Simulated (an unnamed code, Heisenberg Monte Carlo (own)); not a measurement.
# LiCuO2: the spin model worked by hand

The couplings of LiCuO2 come from one DFT run. What ordering temperature do they give in mean field, and can the program's values be reproduced by hand?

Calculated with the unnamed code; PBEsol with U = 6 eV on Cu d; plane-wave spin-polarised DFT, collinear, default PAW files, exchange couplings from one run's states.

### 1. Starting point

Symmetry: P3m1, No. 156, trigonal system. Conventional cell: a = 2.968 Å, b = 2.968 Å, c = 5.090 Å, α = 90.00°, β = 90.00°, γ = 120.00°. Li has 4 O at 1.89 to 2.00 Å nearest. Cu has 6 O at 1.99 to 2.07 Å nearest. Nearest to O lie 3 Li at 2.00 Å and 3 Cu at 2.07 Å. O has 1 Li at 1.89 Å and 3 Cu at 1.99 Å nearest. Farther neighbours and most contacts between anions are not listed.

### 2. Given

input.yaml reads:

```yaml
crystal:
  lattice:
    - [2.9684615651, 0.0, 0.0]
    - [-1.4842307826, 2.5707631255, 0.0]
    - [0.0, 0.0, 10.1809]
  atoms:
    - { symbol: Li, position: [0.0, 0.0, 0.2982375] }
    - { symbol: Li, position: [0.0, 0.0, 0.7982375] }
    - { symbol: Cu, position: [0.33333333, 0.66666667, 0.0137285], spin: 0.8 }
    - { symbol: Cu, position: [0.33333333, 0.66666667, 0.5137285], spin: -0.8 }
    - { symbol: O, position: [0.66666667, 0.33333333, 0.3998815] }
    - { symbol: O, position: [0.66666667, 0.33333333, 0.8998815] }
    - { symbol: O, position: [0.0, 0.0, 0.1126525] }
    - { symbol: O, position: [0.0, 0.0, 0.6126525] }
magnetization:
  spin_polarized: true
kpoints:
  mp_grid: { grid: [10, 10, 3] }
  band_path:
    path:
      - [0.0, 0.0, 0.0]
      - [0.5, 0.0, 0.0]
      - [0.3333333333, 0.3333333333, 0.0]
      - [0.0, 0.0, 0.0]
      - [0.0, 0.0, 0.5]
      - [0.5, 0.0, 0.5]
      - [0.3333333333, 0.3333333333, 0.5]
    npoints: 11
hamiltonian:
  xc: pbesol
  hubbard:
    sites: [{ species: Cu, l: d, u_eff: 6.0, starting_ns: occupation_matrices }]
scf:
  occupations: { method: fermi_dirac, width: 0.1 }
  lower_state_search: "off"
output:
  write_bands: true
  eigenstates:
    nscf_kmesh: { grid: [14, 14, 4] }
    top_band: c51
    exchange_couplings: { magnetic: [{ species: Cu }] }
checkpoint:
  read: ground.run
```

On the command line:

```console
$ dft run input.yaml --threads 2 --pin off --max-ram 5120MiB --backend cpu --events-out ev --progress --plain --runs-dir out
```

Numbers of over 12 decimals in the logs are rounded to 6 here.

Output:

```text
[...]
k-point 0 ↑: bands = [... 30 lower, 6.4770, 6.4770, 6.7880, 6.7880, 8.4818, 8.4818, 11.5150, 13.2688, ... 6 higher]
  k-point 1 ↑: bands = [... 30 lower, 6.4734, 6.4734, 6.7922, 6.7922, 8.4818, 8.4818, 11.8055, 12.5877, ... 6 higher]
  k-point 2 ↑: bands = [... 30 lower, 6.1995, 6.4108, 6.4723, 6.7369, 8.1398, 8.4335, 11.9627, 13.6554, ... 6 higher]
  k-point 35 ↓: bands = [... 30 lower, 4.6562, 5.0899, 5.9351, 6.1515, 7.6436, 7.8886, 15.3963, 15.4831, ... 6 higher]
Occupation matrices written to <dir>
[key lines of the parts left out:]
SCF converged after 21 iterations
Magnetization: 0.0000 μB (34.0000 up, 34.0000 down)
Free energy (F): -15821.751274 eV
Fermi energy:    7.090900 eV
```

Elapsed: 40 min, on 2 threads of Arm Neoverse V1, shared host; peak memory 3 GiB.

This run about the antiferromagnetic state, at constrained moments, gave the couplings below. The convention is E = −Σ J_ij e_i·e_j over ordered pairs of unit vectors, so every pair counts twice and J > 0 favours parallel moments. The Cu atoms that carry the moments see the same couplings, so one of them stands for all; s is +1 for neighbours whose moment is parallel in this state and −1 for opposed ones.

```csv
distance (Å),neighbours z,s,J (meV)
2.97,6,+1,11.7
5.09,2,-1,0.0798
5.14,6,+1,0.149
5.89,12,-1,-0.0356
5.94,6,+1,-2.1
```

Shells beyond 5.94 Å are left out: from this cut on the running sum stays, over the next shells, within 2.5 % of the sum out to 11.8 Å, so closeness to the program's value is partly built in; the exercise shows the formula.

### 3. Mean-field temperature

In mean field each spin sees h = 2 J₀ m along its own direction, with J₀ = Σ z s J (the 2 comes from counting each pair twice). For classical unit spins m = coth x − 1/x with x = h/k_BT, which is x/3 for small x, so order sets in at k_BT = 2 J₀/3.

| distance (Å) | z × s × J | term (meV) | running J₀ (meV) | 2 J₀/3k_B (K) |
| --- | --- | --- | --- | --- |
| 2.97 | 6 × (+1) × (11.7) | 70.2 | 70.2 | 543 |
| 5.09 | 2 × (-1) × (0.0798) | -0.160 | 70.0 | 542 |
| 5.14 | 6 × (+1) × (0.149) | 0.894 | 70.9 | 549 |
| 5.89 | 12 × (-1) × (-0.0356) | 0.427 | 71.4 | 552 |
| 5.94 | 6 × (+1) × (-2.1) | -12.6 | 58.8 | 455 |

With k_B = 0.08617 meV/K: T = 2 × 58.76 / (3 × 0.08617) = 455 K. The program, summing all shells, gives 459 K.

### 4. Energies of other orders

The energy of a collinear order is −Σ z s J a spin, with the signs s of that order. Summed by program over every pair out to 11.8 Å, against the free energies of self-consistent runs at a smearing of 0.1 eV (meV a magnetic atom, above «antiferro q=(0,0,1/2) +−»; q in fractions of the reciprocal vectors of the smallest cell):

| typed order | from the couplings | self-consistent | largest moment (μB) |
| --- | --- | --- | --- |
| ferro + | 4.40 | 4.42 | 0.83 |
| antiferro q=(0,1/2,0) +− | 93.9 | 101 | 0.82 |
| antiferro q=(0,1/2,1/2) +− | 95.8 | 103 | 0.82 |

### 5. What came out

- J₀ from the table: 58.8 meV
- mean-field temperature by hand: 455 K
- mean-field temperature of the program: 459 K

In words: The table gives J₀ = 58.8 meV and a mean-field temperature of 455 K, 0.94 % from the program's value. Summed by distance, the neighbours at 2.97 Å support the order most, with 70.2 meV. The negative terms, 2 of 5, work against the order and lower J₀ by 12.8 meV together. The couplings miss the energies of the other orders by up to 7 %; leaving out the last 1 Å of pairs moves the sums by up to 0.0251 meV. Fluctuations lower the estimate: 167 K by Tyablikov, 225 K by Monte Carlo (own code), smoothed heat-capacity peak and 241 K by its susceptibility peak, against 459 K in mean field.

**Limits.** This exercise is set only for crystals whose listed pairs give the program's mean-field value within 4 %, so that agreement is no test of the method. Temperatures are for classical spins of fixed length. The cell is a computed entry of a database, at its computed volume; whether it is the phase that this substance takes at low temperature was not checked, so the results belong to this structure alone. The program's own search for lower states was off in the run that this rests on.

[Logs and program files are shortened in this print: banners, set-up blocks, solver, clock and traceback lines can be left out without a mark of their own.]

[Logs are printed without paths, hosts, clocks, repeated set-up lines and the standing remarks that a program may print on its own settings, such as how far it seeks lower states.]

[Hosts, paths, dates, database ids (printed as entryN), source tags and the programs' standing remarks are cut or masked in the printed files.]

[Where a cell is said to come from a database of computed structures, the database is the Materials Project.]
